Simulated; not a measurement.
**EuBPd3: which magnetic order is lowest**

Wanted: the moments of EuBPd3 and the energy of each order that was tried.

Main program and level: unnamed code; PBEsol with U = 6 eV on Eu f; plane-wave spin-polarised DFT, collinear, default PAW files, self-consistent single point.

## 1. Set-up

It takes space group Pm-3m (No. 221, cubic). The conventional cell has a = 4.196 Å, b = 4.196 Å, c = 4.196 Å, α = 90.00°, β = 90.00°, γ = 90.00°. Eu has 12 Pd at 2.97 Å and 8 B at 3.63 Å nearest. Nearest to B lie 6 Pd at 2.10 Å and 8 Eu at 3.63 Å. Nearest to Pd lie 2 B at 2.10 Å and 8 Pd at 2.97 Å and 4 Eu at 2.97 Å. Farther neighbours are not listed.

## 2. Order 1, typed as ferro +

The first start has every moment pointing the same way.

Contents of input.yaml:

```yaml
crystal:
  lattice:
    - [4.196, 0.0, 0.0]
    - [0.0, 4.196, 0.0]
    - [0.0, 0.0, 4.196]
  atoms:
    - { symbol: Eu, position: [0.0, 0.0, 0.0], spin: 7.0 }
    - { symbol: B, position: [0.5, 0.5, 0.5] }
    - { symbol: Pd, position: [0.0, 0.5, 0.5] }
    - { symbol: Pd, position: [0.5, 0.0, 0.5] }
    - { symbol: Pd, position: [0.5, 0.5, 0.0] }
magnetization:
  spin_polarized: true
kpoints:
  mp_grid: { grid: [8, 8, 8] }
hamiltonian:
  xc: pbesol
  hubbard:
    sites: [{ species: Eu, l: f, u_eff: 6.0 }]
    projectors: ortho-atomic
scf:
  occupations: { method: fermi_dirac, width: 0.15 }
  lower_state_search: "off"
checkpoint:
  write: ground.run
  compress: false
  write_wavefunctions: false
  write_every: 100000
```

On the command line:

```
$ dft run input.yaml --threads 4 --pin off --max-ram 8192MiB --backend cpu --events-out ev --progress --plain --runs-dir out
```

Numbers of over 12 decimals in the logs are rounded to 6 here.

The log of the run:

```text
band count auto-derived: 50, from the close of a first SCF at 49 (N_el = 74.0; filled up to band 37; 49 by the electrons, moments and atoms)
Engine: dft, x86_64-unknown-linux-gnu
Pseudopotentials: kind: paw
Pseudopotential: Eu, paw, valence charge 17, recommended cutoff 420 eV (normal), Eu.paw
Pseudopotential: B, paw, valence charge 3, recommended cutoff 420 eV (normal), B.paw
Pseudopotential: Pd, paw, valence charge 18, recommended cutoff 420 eV (normal), Pd.paw
Functional definition: PBEsol
  exchange = pbesol_x
  correlation = pbesol_c
Crystal: 5 atoms, lattice volume = 73.877 Å³
Basis set: ecut = 420 eV, 1419 PW (Γ)
Bands: 49, of which v1, the nominal top of the filled ones, is band 37 counted from 1 (36 counted from 0)
Symmetry: 48 space group operations
Space group: Pm-3m (ITA 221), of the structure as read, at distance tolerance 4.2e-5 Å
Magnetic group: BNS 221.92 (UNI 1594), of the structure as read, at distance tolerance 4.2e-5 Å
k-points: 35 of 512
Non-local potential: Eu, projectors of the file, l = 0: 3, l = 1: 2, l = 2: 2, l = 3: 3
Non-local potential: B, projectors of the file, l = 0: 2, l = 1: 2, l = 2: 1
Non-local potential: Pd, projectors of the file, l = 0: 2, l = 1: 2, l = 2: 2, l = 3: 1
PAW form: soft (Blöchl's): semilocal exchange-correlation on the pseudo side does not see the compensation charge
PAW frozen core: Eu, regenerated for the run's functional, and the local potential with it (the file was generated under x = pbe(κ = 0.804, μ = 0.219515), c = pbe(β = 0.066725))
PAW frozen core: B, regenerated for the run's functional, and the local potential with it (the file was generated under x = pbe(κ = 0.804, μ = 0.219515), c = pbe(β = 0.066725))
PAW frozen core: Pd, regenerated for the run's functional, and the local potential with it (the file was generated under x = pbe(κ = 0.804, μ = 0.219515), c = pbe(β = 0.066725))
PAW one-centre angular grid: Eu, 590 points (default); XC on 64 Gauss nodes
PAW one-centre angular grid: B, 110 points (default); XC on 64 Gauss nodes
PAW one-centre angular grid: Pd, 590 points (default); XC on 64 Gauss nodes
Initial density: superposition of atomic densities (chi_scale 0.1, normalization cell)
Starting moments: Σ|m| = 7 μB on 1 of 5 sites
Initial wavefunctions: pseudopotential atomic-orbital guess
Functional: x = pbesol(κ = 0.804, μ = 0.123457), c = pbesol(β = 0.046)
SCF iter   1: F=—  HF=-29549.003143 eV  |F-HF|=—  |Δ(HF+E_count)|=         —  Δρ=2.73e-1 (↑2.73e-1 ↓2.13e-1)  dr2=7.04e1  dr2_m=2.94e1  M=7.537 μB ∫|m|=8.003 μB  β_m=1.00  ethr=3.10e-3  ⟨swp⟩=6.3  Hψ=11420  notcnv=0
preconditioner: auto → Kerker (q_TF=auto, 2.729 Å⁻¹)  [metal: Δε(μ)=0.013 eV  Ē_g=9.154 eV  σ=0.150 eV  W_gap=0.02  n_scr=26 (ndim 8)  ℏωp=29.9 eV  f_vac=0.000  D(μ)=4.10/eV (n_scr^D=32)]
spin=Collinear: Kerker preconditioning applied to the charge; magnetization (m = ρ↑ − ρ↓) channel mixes plain (no charge-response kernel on spin).
SCF iter   2: F=—  HF=-29532.277446 eV  |F-HF|=—  |Δ(HF+E_count)|=    1.67e1  Δρ=6.25e-2 (↑6.25e-2 ↓4.90e-2)  dr2=8.98e0  dr2_m=7.14e-1  M=7.206 μB ∫|m|=7.418 μB  β_m=1.00  ethr=3.10e-3  ⟨swp⟩=3.7  Hψ=9321  notcnv=0  defer=2
SCF iter   3: F=—  HF=-29534.250087 eV  |F-HF|=—  |Δ(HF+E_count)|=    1.97e0  Δρ=2.27e-2 (↑2.27e-2 ↓1.72e-2)  dr2=9.50e-1  dr2_m=2.81e-2  M=7.183 μB ∫|m|=7.263 μB  β_m=1.00  ethr=3.10e-3  ⟨swp⟩=3.1  Hψ=6684  notcnv=0  defer=125
SCF iter   4: F=—  HF=-29536.550365 eV  |F-HF|=—  |Δ(HF+E_count)|=    2.30e0  Δρ=1.24e-2 (↑1.24e-2 ↓1.06e-2)  dr2=2.82e-1  dr2_m=4.10e-3  M=7.162 μB ∫|m|=7.219 μB  β_m=1.00  ethr=1.28e-3  ⟨swp⟩=2.8  Hψ=7050  notcnv=0  defer=206
SCF iter   5: F=—  HF=-29537.795594 eV  |F-HF|=—  |Δ(HF+E_count)|=    1.25e0  Δρ=3.14e-3 (↑3.14e-3 ↓2.60e-3)  dr2=3.33e-2  dr2_m=2.23e-3  M=7.129 μB ∫|m|=7.186 μB  β_m=1.00  ethr=3.81e-4  ⟨swp⟩=2.9  Hψ=6842  notcnv=0  defer=208
SCF iter   6: F=—  HF=-29538.465999 eV  |F-HF|=—  |Δ(HF+E_count)|=   6.70e-1  Δρ=2.08e-3 (↑2.08e-3 ↓1.87e-3)  dr2=1.79e-2  dr2_m=9.95e-4  M=7.114 μB ∫|m|=7.172 μB  β_m=0.30  ethr=4.50e-5  ⟨swp⟩=2.5  Hψ=6990  notcnv=0  defer=206
Mixer restart at iter 6: flushing history
spin-set hold released at iteration 6 (site moments contracting): the magnetisation degrees of freedom join the quasi-Newton model from the next iteration; the mixer history was flushed
SCF iter   7: F=—  HF=-29538.747658 eV  |F-HF|=—  |Δ(HF+E_count)|=   2.82e-1  Δρ=2.09e-3 (↑2.09e-3 ↓2.00e-3)  dr2=1.02e-2  dr2_m=1.82e-3  M=7.106 μB ∫|m|=7.163 μB  β_m=0.63  ethr=2.42e-5  ⟨swp⟩=2.2  Hψ=4876  notcnv=0  defer=216
SCF iter   8: F=—  HF=-29539.005477 eV  |F-HF|=—  |Δ(HF+E_count)|=   2.58e-1  Δρ=2.18e-3 (↑2.18e-3 ↓8.13e-4)  dr2=1.30e-3  dr2_m=1.37e-3  M=7.082 μB ∫|m|=7.139 μB  β_m=0.82  ethr=1.38e-5  ⟨swp⟩=2.5  Hψ=6074  notcnv=0  defer=216
SCF iter   9: F=—  HF=-29539.006239 eV  |F-HF|=—  |Δ(HF+E_count)|=   7.62e-4  Δρ=6.30e-4 (↑6.30e-4 ↓2.99e-4)  dr2=6.32e-4  dr2_m=4.30e-5  M=7.083 μB ∫|m|=7.141 μB  β_m=0.73  ethr=1.76e-6  ⟨swp⟩=2.4  Hψ=6002  notcnv=0  defer=216
SCF iter  10: F=—  HF=-29539.005983 eV  |F-HF|=—  |Δ(HF+E_count)|=   2.56e-4  Δρ=5.92e-4 (↑5.92e-4 ↓1.44e-4)  dr2=2.45e-4  dr2_m=5.00e-5  M=7.077 μB ∫|m|=7.135 μB  β_m=0.64  ethr=8.54e-7  ⟨swp⟩=2.0  Hψ=5554  notcnv=0  defer=215
SCF iter  11: F=—  HF=-29539.005915 eV  |F-HF|=—  |Δ(HF+E_count)|=   6.77e-5  Δρ=7.12e-5 (↑7.12e-5 ↓6.48e-5)  dr2=1.53e-5  dr2_m=3.68e-8  M=7.079 μB ∫|m|=7.137 μB  β_m=0.63  ethr=3.30e-7  ⟨swp⟩=2.0  Hψ=4612  notcnv=0  defer=215
SCF iter  12: F=—  HF=-29539.005917 eV  |F-HF|=—  |Δ(HF+E_count)|=   1.77e-6  Δρ=4.70e-5 (↑4.70e-5 ↓3.40e-5)  dr2=5.73e-6  dr2_m=3.44e-7  M=7.079 μB ∫|m|=7.137 μB  β_m=0.82  ethr=2.07e-8  ⟨swp⟩=2.3  Hψ=5309  notcnv=0  defer=215
SCF iter  13: F=—  HF=-29539.005916 eV  |F-HF|=—  |Δ(HF+E_count)|=   3.10e-7  Δρ=1.29e-5 (↑1.25e-5 ↓1.29e-5)  dr2=8.44e-7  dr2_m=8.02e-9  M=7.079 μB ∫|m|=7.137 μB  β_m=0.83  ethr=7.75e-9  ⟨swp⟩=2.0  Hψ=3919  notcnv=0  defer=215
SCF iter  14: F=-29539.005916 eV  HF=-29539.005916 eV  |F-HF|=1.96e-9  |Δ(HF+E_count)|=   1.51e-7  Δρ=3.58e-6 (↑3.58e-6 ↓2.48e-6)  dr2=1.37e-8  dr2_m=1.82e-9  M=7.079 μB ∫|m|=7.137 μB  ethr=1.35e-10  ⟨swp⟩=8.0  Hψ=15219  notcnv=0
SCF 1, on 49 bands, converged in 14 iterations: F = -29539.005916 eV; the run's SCF on all bands comes behind
  greatest PAW one-centre occupation: 1.001 electrons in one spin orbital (limit 2), on the Eu atom at site 0 (counted from 0), in its partial waves of l = 0
The result of the SCF on 49 bands, without forces or a stress, told ahead of the SCF on all bands, whose result is the run's:
SCF converged after 14 iterations
Magnetization: 7.0786 μB (40.5393 up, 33.4607 down)
Absolute magnetization: 7.1419 μB (∫|ρ↑−ρ↓|, with the PAW one-centre terms)
Spin contamination: 0.1919 ħ² per cell (⟨S²⟩ above its minimum at these occupations)
Per-site moments (μB) at R_I (Å): [(6.849093, 1.223896), (0.000699125, 0.865425), (-0.00593012, 0.865425), (-0.00593012, 0.865425), (-0.00593012, 0.865425)]
Free energy (F): -29539.005916 eV
Harris-Foulkes:  -29539.005916 eV  (|F-HF|=1.96e-9)
Internal energy: -29538.791358 eV  (E = F + TS)
E sigma→0 (E₀):  -29538.898637 eV
Entropy (-TS):   -0.214558 eV (-42.912 meV/atom)
Fermi energy:    18.832711 eV
--- Per-component energies (eV) ---
  E_band       = -371.863347
  E_kinetic    = 1953.474345
  E_local      = -7350.455799  (includes V_loc(G=0)·N_el)
  E_nonlocal   = 1149.421347
  E_hartree    = 2999.399814
  E_xc         = -716.280455
  E_vxc        = -881.107957  (∫ρ·V_xc dr)
  E_hubbard    = 0.287422  (on-site DFT+U / exact-exchange correction)
  E_vhub       = -20.261452  (the Hubbard potential's part of the band-sum identity)
  E_paw        = -17421.276954  (= ΣΔE_a)
  E_vpaw       = -1221.736142  (= ΣTr[D̂ρ^β])
  E_aug_tail   = 0.000578  (compensation charges beyond the density's cutoff)
  E_ewald      = -10154.870770
  E_core_change = 1.509114  (= ΣΔE_core)
  E_smearing   = -0.214558  (= −TS)
  E_closure    = 0.000000  (closes the sum)
  Σ components = -29539.005916   (vs F -29539.005916, Δ=0.00e0)
--- Band table (eV; the first three rows and the last of 70) ---
  k-point 0 ↑: bands = [... 33 lower, 17.0446, 17.0446, 17.4696, 17.4943, 17.4943, 17.4943, 17.9023, 17.9023, ... 8 higher]
  k-point 1 ↑: bands = [... 33 lower, 17.4346, 17.4346, 17.4873, 17.5249, 17.5249, 17.5331, 17.8858, 18.1706, ... 8 higher]
  k-point 2 ↑: bands = [... 33 lower, 17.5274, 17.5613, 17.5613, 17.5934, 17.5934, 17.6054, 17.8084, 18.7611, ... 8 higher]
  k-point 34 ↓: bands = [... 33 lower, 19.5481, 19.5481, 20.5657, 20.5657, 20.5657, 26.1829, 26.1829, 26.8840, ... 8 higher]
Bands: 50, of which v1, the nominal top of the filled ones, is band 37 counted from 1 (36 counted from 0)
Initial density: handed on by an earlier stage of this run
Starting moments: Σ|m| = 7 μB on 1 of 5 sites; this step starts from the density that it was given
iter 1 solved again at ethr=1.02e-8 eV; its pass at ethr=3.10e-3 eV (dr2=7.56e-6 eV) is discarded
SCF iter   1: F=—  HF=-29539.005918 eV  |F-HF|=—  |Δ(HF+E_count)|=         —  Δρ=3.62e-6 (↑3.62e-6 ↓2.48e-6)  dr2=1.38e-8  dr2_m=1.86e-9  M=7.079 μB ∫|m|=7.137 μB  β_m=0.30  ethr=1.02e-8  ⟨swp⟩=5.3  Hψ=27925  notcnv=0
preconditioner: auto → Kerker (q_TF=auto, 2.729 Å⁻¹)  [metal: Δε(μ)=0.017 eV  Ē_g=11.052 eV  σ=0.150 eV  W_gap=0.03  n_scr=26 (ndim 8)  ℏωp=29.9 eV  f_vac=0.000  D(μ)=3.08/eV (n_scr^D=26)]
spin=Collinear: Kerker preconditioning applied to the charge; magnetization (m = ρ↑ − ρ↓) channel mixes plain (no charge-response kernel on spin).
SCF iter   2: F=-29539.005916 eV  HF=-29539.005916 eV  |F-HF|=4.15e-10  |Δ(HF+E_count)|=   1.94e-6  Δρ=3.17e-6 (↑3.17e-6 ↓1.99e-6)  dr2=9.77e-9  dr2_m=1.27e-9  M=7.079 μB ∫|m|=7.137 μB  ethr=1.86e-11  ⟨swp⟩=7.1  Hψ=10394  notcnv=0
SCF 2 converged in 2 iterations: F = -29539.005916 eV  dr2 = 9.77e-9
SCF converged after 16 iterations (14 of them on 49 bands)
Magnetization: 7.0786 μB (40.5393 up, 33.4607 down)
Absolute magnetization: 7.1419 μB (∫|ρ↑−ρ↓|, with the PAW one-centre terms)
Spin contamination: 0.1919 ħ² per cell (⟨S²⟩ above its minimum at these occupations)
Per-site moments (μB) at R_I (Å): [(6.849088, 1.223896), (0.000698988, 0.865425), (-0.00593014, 0.865425), (-0.00593014, 0.865425), (-0.00593014, 0.865425)]
Free energy (F): -29539.005916 eV
Harris-Foulkes:  -29539.005916 eV  (|F-HF|=4.15e-10)
Internal energy: -29538.791357 eV  (E = F + TS)
E sigma→0 (E₀):  -29538.898637 eV
Entropy (-TS):   -0.214559 eV (-42.912 meV/atom)
Fermi energy:    18.832713 eV
--- Per-component energies (eV) ---
  E_band       = -371.862970
  E_kinetic    = 1953.474446
  E_local      = -7350.455483  (includes V_loc(G=0)·N_el)
  E_nonlocal   = 1149.420966
  E_hartree    = 2999.399635
  E_xc         = -716.280493
  E_vxc        = -881.108008  (∫ρ·V_xc dr)
  E_hubbard    = 0.287432  (on-site DFT+U / exact-exchange correction)
  E_vhub       = -20.261374  (the Hubbard potential's part of the band-sum identity)
  E_paw        = -17421.276784  (= ΣΔE_a)
  E_vpaw       = -1221.735242  (= ΣTr[D̂ρ^β])
  E_aug_tail   = 0.000578  (compensation charges beyond the density's cutoff)
  E_ewald      = -10154.870770
  E_core_change = 1.509114  (= ΣΔE_core)
  E_smearing   = -0.214559  (= −TS)
  E_closure    = -0.000000  (closes the sum)
  Σ components = -29539.005916   (vs F -29539.005916, Δ=0.00e0)
--- Band table (eV; the first three rows and the last of 70) ---
  k-point 0 ↑: bands = [... 33 lower, 17.0446, 17.0446, 17.4696, 17.4943, 17.4943, 17.4943, 17.9023, 17.9023, ... 9 higher]
  k-point 1 ↑: bands = [... 33 lower, 17.4346, 17.4346, 17.4874, 17.5249, 17.5249, 17.5331, 17.8858, 18.1706, ... 9 higher]
  k-point 2 ↑: bands = [... 33 lower, 17.5275, 17.5614, 17.5614, 17.5934, 17.5934, 17.6054, 17.8085, 18.7611, ... 9 higher]
  k-point 34 ↓: bands = [... 33 lower, 19.5481, 19.5481, 20.5657, 20.5657, 20.5657, 26.1829, 26.1829, 26.8840, ... 9 higher]
Occupation matrices written to <dir>
```

Run time: 3.5 s. Hardware: 4 threads of AMD EPYC 9B45 (Zen 5), shared host; peak memory 0.6 GiB; 10 s of CPU time.

Site moment by atom:

```csv
atom,site moment (μB)
Eu1,6.85
B2,0.00
Pd3,-0.01
Pd4,-0.01
Pd5,-0.01
```

The run ends ferromagnetic, with moments up to 6.85 μB.

## 3. Run 2 (antiferro q=(1/2,1/2,1/2) +−)

Wavevectors q are in fractions of the reciprocal vectors of the first cell as typed.

Now an order with opposed moments, at the same cutoff and smearing.

The cell is doubled to 10 atoms to hold this order.

input.yaml, the sections that differ from step 2:

```yaml
crystal:
  lattice:
    - [8.392, 0.0, 0.0]
    - [4.196, 4.196, 0.0]
    - [4.196, 0.0, 4.196]
  atoms:
    - { symbol: Eu, position: [0.0, 0.0, 0.0], spin: 7.0 }
    - { symbol: Eu, position: [0.5, 0.0, 0.0], spin: -7.0 }
    - { symbol: B, position: [0.75, 0.5, 0.5] }
    - { symbol: B, position: [0.25, 0.5, 0.5] }
    - { symbol: Pd, position: [0.5, 0.5, 0.5] }
    - { symbol: Pd, position: [0.0, 0.5, 0.5] }
    - { symbol: Pd, position: [0.0, 0.0, 0.5] }
    - { symbol: Pd, position: [0.5, 0.0, 0.5] }
    - { symbol: Pd, position: [0.0, 0.5, 0.0] }
    - { symbol: Pd, position: [0.5, 0.5, 0.0] }
kpoints:
  mp_grid: { grid: [4, 8, 8] }
# magnetization, hamiltonian, scf, checkpoint: as in step 2
```

The log of the run:

```text
[...]
Crystal: 10 atoms, lattice volume = 147.753 Å³
Basis set: ecut = 420 eV, 2891 PW (Γ)
Bands: 98, of which v1, the nominal top of the filled ones, is band 74 counted from 1 (73 counted from 0)
Symmetry: 48 space group operations
[...]
k-points: 19 of 256
[...]
Starting moments: Σ|m| = 14 μB on 2 of 10 sites
Starting magnetic order: antiferromagnet; a translation exchanges its spin sublattices: spin-degenerate at every k-point
[...]
SCF iter   1: F=—  HF=-59098.202486 eV  |F-HF|=—  |Δ(HF+E_count)|=         —  Δρ=2.45e-1 (↑2.45e-1 ↓2.45e-1)  dr2=1.41e2  dr2_m=5.88e1  M=0.000 μB ∫|m|=15.767 μB  β_m=1.00  ethr=3.10e-3  ⟨swp⟩=5.6  Hψ=6384  notcnv=0
[...]
SCF iter  13: F=-59078.013636 eV  HF=-59078.013636 eV  |F-HF|=1.80e-8  |Δ(HF+E_count)|=   7.50e-7  Δρ=3.44e-6 (↑3.44e-6 ↓3.44e-6)  dr2=5.52e-8  dr2_m=5.07e-9  M=0.000 μB ∫|m|=14.164 μB  ethr=6.76e-11  ⟨swp⟩=13.0  Hψ=10562  notcnv=0
SCF 1, on 98 bands, converged in 13 iterations: F = -59078.013636 eV; the run's SCF on all bands comes behind
[...]
SCF converged after 13 iterations
Magnetization: 0.0000 μB (74.0000 up, 74.0000 down)
Absolute magnetization: 14.1628 μB (∫|ρ↑−ρ↓|, with the PAW one-centre terms)
[...]
Per-site moments (μB) at R_I (Å): [(6.844781, 1.223896), (-6.844781, 1.223896), (-6.544661880632503e-17, 0.865425), (6.544661880632515e-17, 0.865425), (-6.76117448068546e-17, 0.865425), (7.708518299450587e-17, 0.865425), (9.441088619035907e-17, 0.865425), (-9.441088619035907e-17, 0.865425), (1.108745941828387e-15, 0.865425), (-1.108745941828387e-15, 0.865425)]
Free energy (F): -59078.013636 eV
[...]
Internal energy: -59077.584108 eV  (E = F + TS)
E sigma→0 (E₀):  -59077.798872 eV
Entropy (-TS):   -0.429528 eV (-42.953 meV/atom)
Fermi energy:    18.831942 eV
[...]
--- Band table (eV; the first three rows and the last of 38) ---
  k-point 0 ↑: bands = [... 70 lower, 17.5363, 17.7201, 17.7201, 17.7201, 19.4706, 19.4706, 19.4706, 20.3779, ... 20 higher]
  k-point 1 ↑: bands = [... 70 lower, 17.5840, 17.7165, 18.0802, 18.0802, 19.1767, 19.1767, 19.5041, 19.8745, ... 20 higher]
  k-point 2 ↑: bands = [... 70 lower, 17.6732, 17.6914, 18.7458, 18.7458, 18.8849, 18.9095, 18.9095, 19.7348, ... 20 higher]
  k-point 18 ↓: bands = [... 70 lower, 17.6656, 17.6954, 17.6954, 18.9952, 18.9952, 19.0463, 19.0463, 21.3572, ... 20 higher]
Bands: 99, of which v1, the nominal top of the filled ones, is band 74 counted from 1 (73 counted from 0)
[...]
SCF iter   2: F=-59078.013636 eV  HF=-59078.013636 eV  |F-HF|=2.26e-9  |Δ(HF+E_count)|=   1.36e-6  Δρ=3.55e-6 (↑3.55e-6 ↓3.55e-6)  dr2=3.54e-8  dr2_m=6.35e-9  M=0.000 μB ∫|m|=14.164 μB  ethr=3.74e-11  ⟨swp⟩=10.0  Hψ=7327  notcnv=0
SCF 2 converged in 2 iterations: F = -59078.013636 eV  dr2 = 3.54e-8
SCF converged after 15 iterations (13 of them on 98 bands)
Magnetization: 0.0000 μB (74.0000 up, 74.0000 down)
Absolute magnetization: 14.1627 μB (∫|ρ↑−ρ↓|, with the PAW one-centre terms)
[...]
Per-site moments (μB) at R_I (Å): [(6.844767, 1.223896), (-6.844767, 1.223896), (1.04140085166634e-18, 0.865425), (-1.0414008516662841e-18, 0.865425), (-4.9379850323253835e-17, 0.865425), (1.438166540941272e-16, 0.865425), (2.3002743086103456e-16, 0.865425), (-2.3002743086103456e-16, 0.865425), (6.863317730296873e-16, 0.865425), (-6.863317730296873e-16, 0.865425)]
Free energy (F): -59078.013636 eV
[...]
Internal energy: -59077.584103 eV  (E = F + TS)
E sigma→0 (E₀):  -59077.798869 eV
Entropy (-TS):   -0.429533 eV (-42.953 meV/atom)
Fermi energy:    18.831938 eV
[...]
--- Band table (eV; the first three rows and the last of 38) ---
  k-point 0 ↑: bands = [... 70 lower, 17.5364, 17.7201, 17.7201, 17.7201, 19.4706, 19.4706, 19.4706, 20.3779, ... 21 higher]
  k-point 1 ↑: bands = [... 70 lower, 17.5841, 17.7166, 18.0802, 18.0802, 19.1767, 19.1767, 19.5041, 19.8745, ... 21 higher]
  k-point 2 ↑: bands = [... 70 lower, 17.6733, 17.6915, 18.7458, 18.7458, 18.8849, 18.9095, 18.9095, 19.7348, ... 21 higher]
  k-point 18 ↓: bands = [... 70 lower, 17.6657, 17.6955, 17.6955, 18.9952, 18.9952, 19.0463, 19.0463, 21.3572, ... 21 higher]
Occupation matrices written to <dir>
```

The job ended after 3.9 s (4 threads; peak memory 0.99 GiB; 14 s of CPU time).

Site moment by atom:

```csv
atom,site moment (μB)
Eu1,6.84
Eu2,-6.84
B3,0.00
B4,0.00
Pd5,0.00
Pd6,0.00
Pd7,0.00
Pd8,0.00
Pd9,0.00
Pd10,0.00
```

The run ends antiferromagnetic, with moments up to 6.84 μB, 0.180 meV an atom below the first run in free energy.

(Continued in part 2 of 2.)

[Logs and program files are shortened in this print: banners, set-up blocks, solver, clock and traceback lines can be left out without a mark of their own.]

[Logs are printed without paths, hosts, clocks, repeated set-up lines and the standing remarks that a program may print on its own settings, such as how far it seeks lower states.]

[Hosts, paths, dates, database ids (printed as entryN), source tags and the programs' standing remarks are cut or masked in the printed files.]

[Where a cell is said to come from a database of computed structures, the database is the Materials Project.]
